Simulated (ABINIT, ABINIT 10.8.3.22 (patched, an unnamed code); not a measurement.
**A GW run on NaF (Villiaumite) in ABINIT, with inputs changed**

What do changed inputs do to GW on NaF (Villiaumite)?

Method: PBEsol and many-body steps on it, plane waves, in ABINIT 10.8.3.22 (patched build).

## (1) The structure

It takes space group Fm-3m (No. 225, cubic). Conventional cell: a = 4.640 Å, b = 4.640 Å, c = 4.640 Å, α = 90.00°, β = 90.00°, γ = 90.00°. Nearest to Na lie 6 F at 2.32 Å. F has 6 Na at 2.32 Å nearest. Farther neighbours and most contacts between anions are not listed.

The cell and positions come from the Crystallography Open Database and are kept as given unless a step says otherwise.

## (2) Screening, 4×4×4 mesh, 38 bands, screening to 141.5 eV

This step: ABINIT 10.8.3.22 (patched build); RPA screening on PBEsol, plane waves, norm-conserving pseudopotentials.

The RPA dielectric matrix is built and inverted for each q.

Contents of run.abi:

```
acell 3*1.0 Angstrom
rprim 
  -0.000000000000 2.320000000000 2.320000000000
  2.320000000000 -0.000000000000 2.320000000000
  2.320000000000 2.320000000000 -0.000000000000
ntypat 2
znucl 11 9
natom 2
typat 1 2
xred 
  0.000000000000 0.000000000000 0.000000000000
  0.500000000000 0.500000000000 0.500000000000
pp_dirpath "pseudos"
pseudos "Na.upf, F.upf"
ecut 38
ngkpt 4 4 4
nshiftk 1
shiftk 0 0 0
kptopt 1
chksymbreak 0
istwfk *1
occopt 1
irdwfk 1
optdriver 3
nband 38
ecuteps 5.2
inclvkb 2
awtr 1
symchi 1
indata_prefix "in"
outdata_prefix "out"
tmpdata_prefix "tmp"
```

Command:

```console
> abinit run.abi > log
```

The program printed:

```text
.Version 10.8.3.22 of ABINIT. v10.8.2 released Aug 2026.

 Symmetries : space group Fm -3 m (#225); Bravais cF (face-center cubic)
[... echo of the input left out ...]
== DATASET  1 ==================================================================
-   mpi_nproc: 1, omp_nthreads: -1 (-1 if OMP is not activated)

--- !DatasetInfo
iteration_state: {dtset: 1, }
dimensions: {natom: 2, nkpt: 8, mband: 38, nsppol: 1, nspinor: 1, nspden: 1, mpw: 1917, }
cutoff_energies: {ecut:  38.0, pawecutdg:  -1.0, }
electrons: {nelect:   1.60000000E+01, charge:   0.00000000E+00, occopt:   1.00000000E+00, tsmear:   1.00000000E-02, }

 SCREENING: Calculation of the susceptibility and dielectric matrices

 Based on a program developped by R.W. Godby, V. Olevano, G. Onida, and L. Reining.
 Incorporated in ABINIT by V. Olevano, G.-M. Rignanese, and M. Torrent.
.Using double precision arithmetic ; gwpc =  8

[... cell and pseudopotentials left out ...]
--------------------------------------------------------------------------------

 ==== K-mesh for the wavefunctions ====
 Number of points in the irreducible wedge :     8
[... list of points left out ...]
 Together with 48 symmetry operations and time-reversal symmetry
 yields    64 points in the full Brillouin Zone.

 ==== Q-mesh for the screening function ====
 Number of points in the irreducible wedge :     8
[... list of points left out ...]
 Together with 48 symmetry operations and time-reversal symmetry
 yields    64 points in the full Brillouin Zone.

 setmesh: FFT mesh size selected  =    24x   24x   24
          total number of points  =        13824

 vcoul_init : cutoff-mode = AUXILIARY_FUNCTION
 q-points for optical limit:   1
     1)      0.000010    0.000020    0.000030

- screening: taking advantage of time-reversal symmetry
- Maximum band index for partially occupied states nbvw = 8
- Remaining bands to be divided among processors   nbcw = 30
- Number of bands treated by each node ~30

 Number of electrons calculated from density =   16.0000; Expected =   16.0000
 average of density, n =  0.094936
 r_s =    1.3599
 omega_plasma =   29.7215 [eV]

 calculating chi0 at frequencies [eV] :
  1    0.000000E+00    0.000000E+00
  2    0.000000E+00    2.972147E+01

--------------------------------------------------------------------------------
  q-point number  1        q = ( 0.000000, 0.000000, 0.000000) [r.l.u.]
--------------------------------------------------------------------------------
[... chi0 elements left out ...]
 For q-point:  0.000010 0.000020 0.000030
  dielectric constant =   1.8165
  dielectric constant without local fields =   1.9044

  Average fulfillment of the sum rule on Im[epsilon] for q-point    1 :     34.06  [%]
[... wings left out ...]
  q-point number  2        q = ( 0.250000, 0.000000, 0.000000) [r.l.u.]
--------------------------------------------------------------------------------
[... chi0 elements left out ...]
  Average fulfillment of the sum rule on Im[epsilon] for q-point    2 :     50.71  [%]

 [... 6 further q-points ...]
```

Run time: 8.5 s. Hardware: 1 MPI rank of Arm Neoverse V2, shared host; peak memory 0.14 GiB.

This step gave:

| Property | Result |
| --- | --- |
| ε∞ with local fields, on this mesh, along the program's q direction | 1.817 |
| the same without local fields | 1.904 |
| plasma frequency | 29.72 eV |
| plane waves in the screening matrix | 113 |

Local fields lower ε∞ by 5 %. On a Γ-centred mesh this coarse the value itself is usually too large, while a short band sum pulls it down.

## (3) Base

The self-energy is evaluated for the states that the input lists, and the levels follow from it, in one-shot runs by the linearised quasiparticle equation.

This step: G0W0 on PBEsol, plane waves, norm-conserving pseudopotentials.

run.abi, as its differences from that of step 2:

```diff
@@ -23,8 +23,15 @@
 irdwfk 1
-optdriver 3
+optdriver 4
 nband 38
+gwcalctyp 0
+ecutsigx 38
+symsigma 1
+nkptgw 1
+kptgw 
+  0.0000000000 0.0000000000 0.0000000000
+bdgw 
+  6 12
 ecuteps 5.2
-inclvkb 2
-awtr 1
-symchi 1
+irdscr 1
+ppmodel 1
 indata_prefix "in"
```

Command:

```console
> abinit run.abi > log
```

The program printed:

```text
.Version 10.8.3.22 of ABINIT. v10.8.2 released Aug 2026.

 Symmetries : space group Fm -3 m (#225); Bravais cF (face-center cubic)
[... echo of the input left out ...]
== DATASET  1 ==================================================================
-   mpi_nproc: 1, omp_nthreads: -1 (-1 if OMP is not activated)

--- !DatasetInfo
iteration_state: {dtset: 1, }
dimensions: {natom: 2, nkpt: 8, mband: 38, nsppol: 1, nspinor: 1, nspden: 1, mpw: 1917, }
cutoff_energies: {ecut:  38.0, pawecutdg:  -1.0, }
electrons: {nelect:   1.60000000E+01, charge:   0.00000000E+00, occopt:   1.00000000E+00, tsmear:   1.00000000E-02, }

 SIGMA: Calculation of the GW corrections

 Based on a program developped by R.W. Godby, V. Olevano, G. Onida, and L. Reining.
 Incorporated in ABINIT by V. Olevano, G.-M. Rignanese, and M. Torrent.
.Using double precision arithmetic ; gwpc =  8

[... cell and pseudopotentials left out ...]
--------------------------------------------------------------------------------

 ==== K-mesh for the wavefunctions ====
 Number of points in the irreducible wedge :     8
[... list of points left out ...]
 Together with 48 symmetry operations and time-reversal symmetry
 yields    64 points in the full Brillouin Zone.

 ==== Q-mesh for screening function ====
 Number of points in the irreducible wedge :     8
[... list of points left out ...]
 Together with 48 symmetry operations and time-reversal symmetry
 yields    64 points in the full Brillouin Zone.

 vcoul_init : cutoff-mode = AUXILIARY_FUNCTION
 q-points for optical limit:   1
     1)      0.000010    0.000020    0.000030
 setmesh: FFT mesh size selected  =    36x   36x   36
          total number of points  =        46656

 Number of electrons calculated from density =   16.0000; Expected =   16.0000
 average of density, n =  0.094936
 r_s =    1.3599
 omega_plasma =   29.7215 [eV]

 === KS Band Gaps ===
  >>>> For spin  1
   Minimum direct gap =   6.1803 [eV], located at k-point      :   0.0000  0.0000  0.0000
   Fundamental gap    =   6.1803 [eV], Top of valence bands at :   0.0000  0.0000  0.0000
                                       Bottom of conduction at :   0.0000  0.0000  0.0000
 SIGMA fundamental parameters:
 PLASMON POLE MODEL  1
 number of plane-waves for SigmaX                 1917
 number of plane-waves for SigmaC and W            113
 number of plane-waves for wavefunctions          1917
 number of bands                                    38
 number of independent spin polarizations            1
 number of spinorial components                      1
 number of k-points in IBZ                           8
 number of q-points in IBZ                           8
 number of symmetry operations                      48
 number of k-points in BZ                           64
 number of q-points in BZ                           64
 number of frequencies for dSigma/dE                 9
 frequency step for dSigma/dE [eV]                0.25
 number of omega for Sigma on real axis              0
 max omega for Sigma on real axis  [eV]           0.00
 zcut for avoiding poles [eV]                     0.10

 EPSILON^-1 parameters (SCR file):
 dimension of the eps^-1 matrix on file            113
 dimension of the eps^-1 matrix used               113
 number of plane-waves for wavefunctions          1917
 number of bands                                    38
 number of q-points in IBZ                           8
 number of frequencies                               2
 number of real frequencies                          1
 number of imag frequencies                          1

 matrix elements of self-energy operator (all in [eV])

 Perturbative Calculation

--- !SelfEnergy_ee
iteration_state: {dtset: 1, }
kpoint     : [   0.000,    0.000,    0.000, ]
spin       : 1
KS_gap     :    6.180
QP_gap     :   10.453
Delta_QP_KS:    4.273
data: !SigmaeeData |
     Band     E0 <VxcDFT>   SigX SigC(E0)      Z dSigC/dE  Sig(E)    E-E0       E
        6  -1.485 -22.214 -30.058   4.736   0.822  -0.216 -24.769  -2.555  -4.039
        7  -1.485 -22.214 -30.058   4.736   0.822  -0.216 -24.769  -2.555  -4.039
        8  -1.485 -22.214 -30.058   4.736   0.822  -0.216 -24.769  -2.555  -4.039
        9   4.696  -9.609  -5.258  -2.450   0.904  -0.106  -7.890   1.718   6.414
       10  17.416  -7.362  -2.141  -2.922   0.905  -0.104  -5.280   2.082  19.498
       11  17.416  -7.362  -2.141  -2.922   0.905  -0.104  -5.280   2.082  19.498
       12  17.416  -7.362  -2.141  -2.922   0.905  -0.104  -5.280   2.082  19.498

== END DATASET(S) ==============================================================
================================================================================

 -outvars: echo values of variables after computation  --------
           etotal      0.0000000000E+00
            nband          38
             nkpt           8
          spgroup         225
 [... the other variables as echoed above ...]

 Calculation completed.
```

The job ended after 2.9 s (1 MPI rank; peak memory 0.14 GiB).

Numbers from this step:

```
G0W0 gap on the points computed              : 10.45 eV
starting gap on the mesh                     : 6.181 eV
k of the valence top                         : 0, 0, 0
k of the conduction bottom                   : 0, 0, 0
Z at the valence top                         : 0.822
Z at the conduction bottom                   : 0.904
least direct G0W0 gap on the computed points : 10.45 eV
```

The gap on the mesh goes from 6.18 eV to 10.45 eV, a correction of +4.27 eV.

## (4) No symmetry in the self-energy

run.abi, as its differences from that of step 3:

```diff
@@ -27,3 +27,3 @@
 ecutsigx 38
-symsigma 1
+symsigma 0
 nkptgw 1
```

Command:

```console
> abinit run.abi > log
```

The program printed:

```text
.Version 10.8.3.22 of ABINIT. v10.8.2 released Aug 2026.

 Symmetries : space group Fm -3 m (#225); Bravais cF (face-center cubic)
[... echo of the input left out ...]
== DATASET  1 ==================================================================
-   mpi_nproc: 1, omp_nthreads: -1 (-1 if OMP is not activated)

--- !DatasetInfo
iteration_state: {dtset: 1, }
dimensions: {natom: 2, nkpt: 8, mband: 38, nsppol: 1, nspinor: 1, nspden: 1, mpw: 1917, }
cutoff_energies: {ecut:  38.0, pawecutdg:  -1.0, }
electrons: {nelect:   1.60000000E+01, charge:   0.00000000E+00, occopt:   1.00000000E+00, tsmear:   1.00000000E-02, }

 SIGMA: Calculation of the GW corrections

 Based on a program developped by R.W. Godby, V. Olevano, G. Onida, and L. Reining.
 Incorporated in ABINIT by V. Olevano, G.-M. Rignanese, and M. Torrent.
.Using double precision arithmetic ; gwpc =  8

[... cell and pseudopotentials left out ...]
--------------------------------------------------------------------------------

 ==== K-mesh for the wavefunctions ====
 Number of points in the irreducible wedge :     8
[... list of points left out ...]
 Together with 48 symmetry operations and time-reversal symmetry
 yields    64 points in the full Brillouin Zone.

 ==== Q-mesh for screening function ====
 Number of points in the irreducible wedge :     8
[... list of points left out ...]
 Together with 48 symmetry operations and time-reversal symmetry
 yields    64 points in the full Brillouin Zone.

 vcoul_init : cutoff-mode = AUXILIARY_FUNCTION
 q-points for optical limit:   1
     1)      0.000010    0.000020    0.000030
 setmesh: FFT mesh size selected  =    36x   36x   36
          total number of points  =        46656

 Number of electrons calculated from density =   16.0000; Expected =   16.0000
[...]
number of q-points in BZ                           64
 number of frequencies for dSigma/dE                 9
 frequency step for dSigma/dE [eV]                0.25
 number of omega for Sigma on real axis              0
 max omega for Sigma on real axis  [eV]           0.00
 zcut for avoiding poles [eV]                     0.10

 EPSILON^-1 parameters (SCR file):
 dimension of the eps^-1 matrix on file            113
 dimension of the eps^-1 matrix used               113
 number of plane-waves for wavefunctions          1917
 number of bands                                    38
 number of q-points in IBZ                           8
 number of frequencies                               2
 number of real frequencies                          1
 number of imag frequencies                          1

 matrix elements of self-energy operator (all in [eV])

 Perturbative Calculation

--- !SelfEnergy_ee
iteration_state: {dtset: 1, }
kpoint     : [   0.000,    0.000,    0.000, ]
spin       : 1
KS_gap     :    6.180
QP_gap     :   10.453
Delta_QP_KS:    4.273
data: !SigmaeeData |
     Band     E0 <VxcDFT>   SigX SigC(E0)      Z dSigC/dE  Sig(E)    E-E0       E
        6  -1.485 -22.214 -30.058   4.735   0.822  -0.216 -24.769  -2.555  -4.040
        7  -1.485 -22.214 -30.057   4.736   0.822  -0.217 -24.768  -2.554  -4.039
        8  -1.485 -22.214 -30.058   4.736   0.822  -0.216 -24.769  -2.555  -4.039
        9   4.696  -9.609  -5.258  -2.450   0.904  -0.106  -7.890   1.718   6.414
       10  17.416  -7.362  -2.141  -2.922   0.905  -0.105  -5.282   2.080  19.496
       11  17.416  -7.362  -2.141  -2.923   0.905  -0.104  -5.281   2.080  19.496
       12  17.416  -7.362  -2.141  -2.920   0.906  -0.104  -5.277   2.085  19.501

== END DATASET(S) ==============================================================
================================================================================

 -outvars: echo values of variables after computation  --------
           etotal      0.0000000000E+00
            nband          38
             nkpt           8
          spgroup         225
 [... the other variables as echoed above ...]

 Calculation completed.
```

Wall time 13 s (1 MPI rank); peak memory 0.15 GiB.

This step gave:

* G0W0 gap on the points computed: 10.45 eV
* starting gap on the mesh: 6.181 eV
* k of the valence top: 0, 0, 0
* k of the conduction bottom: 0, 0, 0
* Z at the valence top: 0.822
* Z at the conduction bottom: 0.904
* least direct G0W0 gap on the computed points: 10.45 eV

Against G0W0 in ABINIT (4×4×4 mesh, 38 bands, screening to 141.5 eV, Godby-Needs plasmon pole), the gap moves by +0.000 eV.

## (5) Contour deformation on a plasmon-pole file

run.abi, as its differences from that of step 4:

```diff
@@ -25,5 +25,5 @@
 nband 38
-gwcalctyp 0
+gwcalctyp 2
 ecutsigx 38
-symsigma 0
+symsigma 1
 nkptgw 1
@@ -35,3 +35,2 @@
 irdscr 1
-ppmodel 1
 indata_prefix "in"
```

Command:

```console
> abinit run.abi > log
```

The program printed:

```text
.Version 10.8.3.22 of ABINIT. v10.8.2 released Aug 2026.

 Symmetries : space group Fm -3 m (#225); Bravais cF (face-center cubic)
================================================================================
 Values of the parameters that define the memory need of the present run
     intxc =       0    ionmov =       0      iscf =       7    lmnmax =       5
     lnmax =       5     mgfft =      36  mpssoang =       3    mqgrid =    3001
     natom =       2  nloc_mem =       1    nspden =       1   nspinor =       1
    nsppol =       1      nsym =      48    n1xccc =    2501    ntypat =       2
    occopt =       1   xclevel =       2
-    mband =          38        mffmem =           1         mkmem =           8
       mpw =        1917          nfft =       46656          nkpt =           8
================================================================================
  Rough estimation (10% accuracy) of disk space for files :
================================================================================

--------------------------------------------------------------------------------
------------- Echo of variables that govern the present computation ------------
--------------------------------------------------------------------------------
 -outvars: echo values of preprocessed input variables --------
            acell      1.8897261259E+00  1.8897261259E+00  1.8897261259E+00 Bohr

             bdgw           6      12
      chksymbreak           0
             ecut      3.80000000E+01 Hartree
          ecuteps      5.20000000E+00 Hartree
         ecutsigx      3.80000000E+01 Hartree
          ecutwfn      3.80000000E+01 Hartree
-          fftalg         112
        gwcalctyp           2
           irdscr           1
           irdwfk           1

[...]
1)      0.000010    0.000020    0.000030
 setmesh: FFT mesh size selected  =    36x   36x   36
          total number of points  =        46656

 Number of electrons calculated from density =   16.0000; Expected =   16.0000
 average of density, n =  0.094936
 r_s =    1.3599
 omega_plasma =   29.7215 [eV]

 === KS Band Gaps ===
  >>>> For spin  1
   Minimum direct gap =   6.1803 [eV], located at k-point      :   0.0000  0.0000  0.0000
   Fundamental gap    =   6.1803 [eV], Top of valence bands at :   0.0000  0.0000  0.0000
                                       Bottom of conduction at :   0.0000  0.0000  0.0000
 SIGMA fundamental parameters:
 CONTOUR DEFORMATION
 number of plane-waves for SigmaX                 1917
 number of plane-waves for SigmaC and W            113
 number of plane-waves for wavefunctions          1917
 number of bands                                    38
 number of independent spin polarizations            1
 number of spinorial components                      1
 number of k-points in IBZ                           8
 number of q-points in IBZ                           8
 number of symmetry operations                      48
 number of k-points in BZ                           64
 number of q-points in BZ                           64
 number of frequencies for dSigma/dE                 9
 frequency step for dSigma/dE [eV]                0.25
 number of omega for Sigma on real axis              0
 max omega for Sigma on real axis  [eV]           0.00
 zcut for avoiding poles [eV]                     0.10

 EPSILON^-1 parameters (SCR file):
 dimension of the eps^-1 matrix on file            113
 dimension of the eps^-1 matrix used               113
 number of plane-waves for wavefunctions          1917
 number of bands                                    38
 number of q-points in IBZ                           8
 number of frequencies                               2
 number of real frequencies                          1
 number of imag frequencies                          1

 matrix elements of self-energy operator (all in [eV])

 Perturbative Calculation

--- !ERROR
message: |
    Fatal error

--- from the log ---
Fatal error
```

Wall time 1.6 s (1 MPI rank); peak memory 0.14 GiB.

The run stopped with an error after 1.6 s.

The fault put into this input: contour deformation on a plasmon-pole file.

## (6) The runs together

Times are wall times on 1 MPI rank of Arm Neoverse V2, shared host, good to a factor of about two. A run's time includes the screening step that it read.

| run | mesh | bands | screening cutoff (eV) | DFT gap (eV) | gap on the mesh (eV) | direct (eV) | ε∞ used | time |
| --- | --- | --- | --- | --- | --- | --- | --- | --- |
| base | 4×4×4 | 38 | 141.5 | 6.181 | 10.453 | 10.453 | 1.82 | 11 s |
| no symmetry in the self-energy | 4×4×4 | 38 | 141.5 | 6.181 | 10.453 | 10.453 | 1.82 | 21 s |

## (7) What came out

| Item | Value |
| --- | --- |
| base | 10.453 eV |
| no symmetry in the self-energy | 10.453 eV |
| known limits | not at the basis limit; coarse k mesh |

No symmetry in the self-energy: no change against base (keys changed: symsigma). Bands and cutoff are finite, so the gap is not at the basis limit. The miss can reach some tenths of an eV and take either sign; the mesh is an error of its own. In the G0W0 runs levels were corrected at 1 k point alone, so a gap called «on the mesh» is the least over those, and an edge elsewhere would be missed. The 4×4×4 mesh is coarse for this cell, which bears on the long-range parts of exchange and screening.

[Paths, hosts, dates, memory and timing lines, banners, echoed tables and standing remarks are left out of the program output.]

[Logs are printed without paths, hosts, clocks, repeated set-up lines and the standing remarks that a program may print on its own settings, such as how far it seeks lower states.]

[Runs of the session that timed out or met a known fault of the program may be left out.]

[Hosts, paths, dates, database ids (printed as entryN), source tags and the programs' standing remarks are cut or masked in the printed files.]

[G0W0 gaps are taken among the corrected bands and points alone; a level outside them can change the order at an edge.]

[Where the unnamed code stands beside ABINIT at settings called matched, ABINIT's density can come from a denser mesh and the files from another edition; pairs whose starting gaps differed by over 0.03 eV were left out, so agreement reads better than it is.]
